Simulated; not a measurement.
# Charge state +3 of Al_i (6-fold void) in AlGaN2 (P3m1), part 2 of 2

One charge state (+3) of a self-interstitial in AlGaN2 (P3m1), run in a cell of 72 host atoms with 1 Al put in.

Plane-wave PAW DFT, PBEsol; relaxation and single points of a defect supercell at fixed charge in a uniform background.

So far: The structure; Relaxing the atoms, PBEsol.

### 3. Single point

Level of this step: plane-wave PAW DFT, PBEsol; single point of a charged defect supercell on the structure relaxed with PBEsol.

Defect states can disperse in a cell of this size, so the energy is taken again at a 2×2×2 shifted mesh, on the relaxed structure. This run also reports how far each state near the gap is spread.

The sampling is now a 2×2×2 shifted mesh.

qp3.point/input.yaml reads:

```yaml
crystal:
  checkpoint: "../qp3.relax.run"
  host: checkpoint
total_charge: 3
basis:
  ecutwfc: 420
  xc_grid: 2
hamiltonian:
  xc: pbesol
kpoints:
  mp_grid: { grid: [2, 2, 2], shift: [0.5, 0.5, 0.5] }
scf:
  occupations: { method: fermi_dirac, width: 0.01 }
  max_iter: 80
output:
  forces: true
  eigenvalues: true
  charged_corrections:
    epsilon: [5.11, 5.11, 5.28]
    static_epsilon: [9.11, 9.11, 10.27]
    defect_position: [0.209209, 0.271271, 0.152244]
  eigenstates: { localisation: true }
  populations: true
  band_densities: [{ bands: [v1, v1] }, { bands: [c1, c1] }]
  write_density: true
  write_potential: true
  volumetric_format: npy
checkpoint:
  read: "../qp3.relax.run"
  write: "../qp3.point.run"
  compress: false
  write_wavefunctions: false
  write_every: 100000
```

Started as:

```console
$ dft run input.yaml --threads 4 --pin off --max-ram 7536MiB --backend cpu --events-out ev --progress --plain --runs-dir out
```

Numbers of over 12 decimals in the logs are rounded to 6 here.

Log:

```text
[...]
crystal.checkpoint: the structure is that of <dir>, a `relax` run, at its step 9: its result, under pbesol at a charge of 3 e; 73 atoms read, 0 with a starting moment; crystal.structure_sha256 for this input is
[...]
Crystal: 73 atoms, lattice volume = 786.622 Å³
Basis set: ecut = 420 eV, 15335 PW (Γ), exchange–correlation on 128×128×144 points (8 copies of the dense FFT grid, shifted against one another)
Bands: 307, of which v1, the nominal top of the filled ones, is band 234 counted from 1 (233 counted from 0)
Symmetry: 1 space group operations
[...]
k-points: 4 of 8 (time reversal used)
[...]
iter 1 solved again at ethr=6.46e-6 eV; its pass at ethr=3.10e-3 eV (dr2=3.02e-2 eV) is discarded
[...]
SCF iter   7: F=-91069.638230 eV  HF=-91069.638230 eV  |F-HF|=2.40e-9  |Δ(HF+E_count)|=   4.47e-8  Δρ=1.08e-6  dr2=1.02e-8  ethr=2.14e-11  ⟨swp⟩=10.8  Hψ=6893  notcnv=0
SCF 1 converged in 7 iterations: F = -91069.638230 eV  dr2 = 1.02e-8
[...]
SCF converged after 7 iterations
Free energy (F): -91069.638230 eV
[...]
Internal energy: -91069.638230 eV  (E = F + TS)
E sigma→0 (E₀):  -91069.638230 eV
Fermi energy:    10.275592 eV
[...]
--- Forces (eV/Å), atoms counted from 1 ---
  atom   1  Al     0.02906308    -0.01863976     0.00077968
  atom   2  Ga    -0.00542649     0.00268073     0.01464254
  atom   3  N     -0.06476111     0.03872045    -0.00815001
  atom   4  N      0.00342821     0.01161772     0.01777113
  [... 5 atoms left out ...]
  atom  10  Ga    -0.00202852    -0.02398480     0.00725152
  atom  11  N     -0.00513693    -0.01177513    -0.00506229
  atom  12  N      0.04191733    -0.02374676    -0.01282540
  [... 23 atoms left out ...]
  atom  36  N     -0.00732949    -0.00874814     0.01385876
  atom  37  Al     0.00410427    -0.02021925     0.02409883
  [... 13 atoms left out ...]
  atom  51  N      0.00295362     0.01378913    -0.00135249
  [... 21 atoms left out ...]
  atom  73  Al    -0.02763448     0.01399899    -0.02203029
  max |Σ_I F_I| component: 1.17e-4 eV/Å
[...]
F Makov-Payne    = n/a  (the rows are of the electrons' constant alone; dft place-levels tells what screens the charge)
[...]
--- Band table (eV) ---
[...]
[... further k-points left out ...]
--- Löwdin populations: 73 sites ---
  site symbol       q [e]
     0     Al      1.8793
     1     Ga     12.2489
     2      N      5.8919
     3      N      5.7507
  [... 5 atoms left out ...]
     9     Ga     12.2490
    10      N      5.8919
    11      N      5.7506
  [... 23 atoms left out ...]
    35      N      5.7507
    36     Al      1.8769
  [... 13 atoms left out ...]
    50      N      5.8921
  [... 21 atoms left out ...]
    72     Al      1.9061
  spilling = 0.003986 (of n_electrons = 468.000000)
--- Band densities, each state counted as filled ---
  window                                       electrons  max residual (eV)  cut levels
  bands: [v1, v1]                               2.000000             3.5e-9           0
  bands: [c1, c1]                               2.000000             7.9e-5           0
```

It took 67 s on 4 threads of Arm Neoverse V2, shared host; peak memory 4.4 GiB.

In the SCF lines HF is the Harris–Foulkes energy and dr2 the Hartree energy of the density residual, in eV; the loop may stop once dr2 is under the threshold and the program's other checks hold. Hψ counts applications of the Hamiltonian.

Under PBEsol at a 2×2×2 shifted mesh the largest force component on this structure is 0.07 eV/Å.

From eigenstates.tsv, first k-point; energies on the run's zero. The participation number counts the atoms that a state is spread over, of 73; bands count from 0.

| spin | band | energy (eV) | occupation | participation | largest share on | share |
| --- | --- | --- | --- | --- | --- | --- |
| both | 228 | 7.996 | 2.00 | 31.2 | N68 | 0.08 |
| both | 229 | 8.063 | 2.00 | 39.2 | N48 | 0.06 |
| both | 230 | 8.120 | 2.00 | 32.2 | N64 | 0.06 |
| both | 231 | 8.166 | 2.00 | 35.1 | N32 | 0.07 |
| both | 232 | 8.289 | 2.00 | 34.8 | N24 | 0.07 |
| both | 233 | 8.426 | 2.00 | 22.5 | N72 | 0.09 |
| both | 234 | 12.451 | 0.00 | 31.7 | Al73 | 0.10 |
| both | 235 | 12.838 | 0.00 | 36.6 | Al73 | 0.10 |
| both | 236 | 12.994 | 0.00 | 54.5 | Al13 | 0.04 |
| both | 237 | 13.109 | 0.00 | 48.3 | Al73 | 0.05 |
| both | 238 | 13.286 | 0.00 | 47.4 | Ga2 | 0.06 |

Under PBEsol at the first k-point of a 2×2×2 shifted mesh, the highest filled state is spread over 22 of 73 atoms, and the lowest empty one, 4.03 eV above it, is spread over 32 of 73 atoms.

Löwdin populations of the atoms near the centre, and their excess over far atoms of the same element, which can also hold differences between inequivalent host sites (the log counts sites from 0):

| atom | distance from the centre (Å) | electrons | excess |
| --- | --- | --- | --- |
| Al73 | 0.79 | 1.906 | 0.029 |
| N11 | 1.74 | 5.892 | 0.060 |
| N3 | 1.76 | 5.892 | 0.060 |
| N36 | 1.86 | 5.751 | -0.081 |
| Al37 | 2.05 | 1.877 | 0.000 |
| Ga10 | 2.13 | 12.249 | 0.013 |
| Ga2 | 2.13 | 12.249 | 0.013 |
| N51 | 2.66 | 5.892 | 0.060 |

Smooth density of the highest filled band in the bc plane at fractional x = 0.209, through the centre, with atoms of Ga and N within 0.45 Å of it.

Ten steps, logarithmic in the rise over the least value, from '_' (0.00 × 1e-2 Å⁻³) to '@' (3.45 × 1e-2 Å⁻³), each cell a mean:
```
____________________________........____............
..________..::::..________..::--::::________..::--::
--..____..--====--::______::==++====::..__..--==++==
==::..__::==++**++--::____--++****++==::__..==**##**
++------::++******==::--::--**####**====++--++**##**
==++%%%%====++++++==**%%##--==++**++++%%@@##==++**++
--++####==::--------**%%##--::------==##%%**--------
................__................__....__..........
__....____________..::::__________..----::__________
--++++====::____::==**++----..__..--**##**++==::__..
==##%%##**==..__::++######++--....==**%%%%%%++--....
--++++++++--::__::--++++**++--....--==++****++--....
..::..::::::..__......::----::..__......::--::..____
__________________________..________________________
____________________________________________________
____________......____________......__________......
__....____..::::..____....____..::..__....____......
__..--::____..::..____::--..__........--==::__......
______________....____________________::--::________
____________________________________________________
__......__________..::..____________..::....________
..--==::::..____..--==--::..______..--++==--::______
..--++==--::____..::======::______::==****++--..____
__..::::::..______....----..______..::======::..____
```
Columns run along b (9.4 Å), rows up along c (10.2 Å). Atoms in or near the plane, at fractional coordinates: Ga at (0.10, 0.27), N at (0.12, 0.06), Ga at (0.11, 0.74), N at (0.11, 0.55), Ga at (0.47, 0.27), N at (0.43, 0.06), Ga at (0.45, 0.74), N at (0.45, 0.55), Ga at (0.78, 0.25), N at (0.78, 0.06), Ga at (0.78, 0.75), N at (0.78, 0.56).

Smooth density of the lowest empty band in the bc plane at fractional x = 0.209, through the centre, with atoms of Ga and N within 0.45 Å of it.

Ten even steps from '0' (-0.86 × 1e-2 Å⁻³) to '9' (7.85 × 1e-2 Å⁻³), each cell a mean:
```
11111111111111111111111111
11111111111111111111111111
11111111111111111111111111
11111111111111111111111111
11111111111111111111111111
11001111111001111110011111
11001111111011111111011111
11111111111111111111111111
11111111111111111111111111
11111111111111111111211111
11221111111221111111211111
11211111111211111111111111
11111111111111111111111111
11111111111111111111111111
11111111111111111111111111
11111111111111111111111111
11111111111111111111111111
11012211222001111110011111
11123444443211111111011111
11112333332111111111111111
11221122111211111111111111
12794111127941111112311111
11353111124421111112321111
11111111111111111111111111
```
Columns run along b (9.4 Å), rows up along c (10.2 Å). Atoms in or near the plane, at fractional coordinates: Ga at (0.10, 0.27), N at (0.12, 0.06), Ga at (0.11, 0.74), N at (0.11, 0.55), Ga at (0.47, 0.27), N at (0.43, 0.06), Ga at (0.45, 0.74), N at (0.45, 0.55), Ga at (0.78, 0.25), N at (0.78, 0.06), Ga at (0.78, 0.75), N at (0.78, 0.56).

Electrostatic potential energy in the bc plane at fractional x = 0.209, through the centre, with atoms of Ga and N within 0.45 Å of it. With pseudopotentials it is smooth inside the atoms' cores, unlike the true potential.

Ten even steps from '_' (-38 eV) to '@' (12 eV), each cell a mean:
```
@@@@@@@@@@@@@@%%@@@@@@@@@@@@@@%%%%@@@@@@@@@@@@%%%%%%
@@@@@@@@@@@@@@@@@@@@@@@@@@@@@@@@@@@@@@@@@@@@@@@@@@@@
@@@@@@@@@@@@@@@@@@@@@@@@@@@@@@@@@@@@@@@@@@@@@@@@@@@@
@@%%%%%%%%@@@@@@@@@@%%%%%%@@@@@@@@@@@@####%%@@@@@@@@
%%**++++**%%@@@@@@##++++++##@@@@@@@@**++++++##@@@@@@
##++++++++##@@@@@@**++++++++%%@@@@%%++++++++**@@@@@@
##++++++++##@@@@@@**++++++++%%@@@@%%++++++++**@@@@@@
%%**++++**%%@@@@@@%%**++++##@@@@@@@@%%******%%@@@@@@
@@@@%%%%@@@@@@@@@@@@%%##%%@@@@@@@@@@@@%%##%%@@@@@@@@
@@**::::##@@@@@@@@@@++::--%%@@@@@@@@##::..==@@@@@@@@
@@--____==@@@@@@@@%%..____##@@@@@@@@**____::%%@@@@@@
@@**::::##@@%%%%%%%%++::--%%@@%%%%@@%%==--**@@%%%%%%
@@@@%%@@@@@@%%%%@@@@@@%%@@@@@@%%%%@@@@@@@@@@@@@@%%@@
@@@@@@@@@@@@@@@@@@@@@@@@@@@@@@@@@@@@@@@@@@@@@@@@@@@@
@@@@%%@@@@@@@@@@@@@@@@@@@@@@@@@@@@@@@@@@@@@@@@@@@@@@
%%**++**%%@@@@@@@@@@##**++##%%@@@@@@@@%%##%%@@@@@@@@
**======**%%@@@@@@##++====++##@@@@%%**++++++##@@@@%%
++==++==++%%@@@@@@##++==++==**@@@@%%++++++++**%%@@%%
##++==++**%%%%%%%%##++++==++%%@@@@%%++++++++**%%@@@@
@@%%####%%%%****##%%%%####%%@@@@@@@@##**++**%%@@@@@@
@@@@####%%##****##%%####%%@@@@@@@@@@@@%%##%%@@@@@@@@
@@##..__==%%####%%##::__--%%@@@@@@@@%%::..==@@@@@@@@
@@++____::%%%%%%%%**____..%%@@@@@@@@**____::%%@@@@@@
@@%%==--**@@%%%%@@%%++--**@@%%%%%%@@%%==::**@@%%%%%%
```
Columns run along b (9.4 Å; values clipped at the 3rd and 97th percentile), rows up along c (10.2 Å). Atoms in or near the plane, at fractional coordinates: Ga at (0.10, 0.27), N at (0.12, 0.06), Ga at (0.11, 0.74), N at (0.11, 0.55), Ga at (0.47, 0.27), N at (0.43, 0.06), Ga at (0.45, 0.74), N at (0.45, 0.55), Ga at (0.78, 0.25), N at (0.78, 0.06), Ga at (0.78, 0.75), N at (0.78, 0.56).

From the caveats of place-levels on the PBEsol run of this state at a 2×2×2 shifted mesh, each cut to its opening words:

- charge +3: it parts from the run at its places by a charge that spreads by about 2.6 Å along one vector (1.4 Å or more is wide), by its potential at epsilon [5.11, 5.11, [...]
- charge +3: its alignment with the host at atomic sites is doubtful: the mean over the far sites moves by -0.0641 eV from their farther parts to their nearer, more than [...]
- charge +3: its displacements don't fall off away from the defect: farther atoms stand 0.041 Å off the host's places

### 4. What came out

```
charge                                                                 : +3
total moment                                                           : none, the run has no spin polarisation
energy gained in the first finished relaxation of this state as set up : 12.02 eV, from the start as set up
largest displacement from the places given at the start                : 0.79 Å
neighbours of Al73                                                     : N 1.91, N 1.91, N 1.91, Ga 2.37, Ga 2.38, Ga 2.38, N 2.41, N 2.41, N 2.43 Å
highest filled state at the first k-point                              : spread over 22 of 73 atoms
lowest empty state at the first k-point                                : 4.03 eV above it, spread over 32 of 73 atoms
```

In words: At charge +3 the cell relaxes by 12.02 eV from its start (a figure that depends in part on that start) in its first finished relaxation; after the last one (PBEsol) atoms stand up to 0.79 Å from the places given at the start; at the first k-point the highest filled state is spread over 22 of 73 atoms and the lowest empty one lies 4.03 eV above it. place-levels (PBEsol) holds charge +3 at 0 μB, and puts (+3/+2) at 2.04 eV above the valence top, with a gap of 2.82 eV. The energy fell by 12.017 eV from the randomly displaced start; against the sites as typed, Al73 ends farthest off, by 0.79 Å, once the mean shift is taken out. Al73 ends 0.79 Å from where it was put, so the defect's name tells the start alone. Against a neutral run at the same places, place-levels reads the difference in charge as wide (2.64 Å where it is widest against the cell, wide from 1.42 Å); the carrier so read can be that of either run. What this leaves open: PBEsol makes the gap too small and tends to spread out bound carriers.

[Logs are printed without paths, hosts, clocks, repeated set-up lines and the standing remarks that a program may print on its own settings, such as how far it seeks lower states.]

[Hosts, paths, dates, database ids (printed as entryN), source tags and the programs' standing remarks are cut or masked in the printed files.]

[A defect's name tells the site on which it was built; relaxed atoms can leave that site.]

[For some hosts the program warned that the k-mesh of the response run may be too coarse for force constants and the static dielectric constant; such warnings are not shown here.]
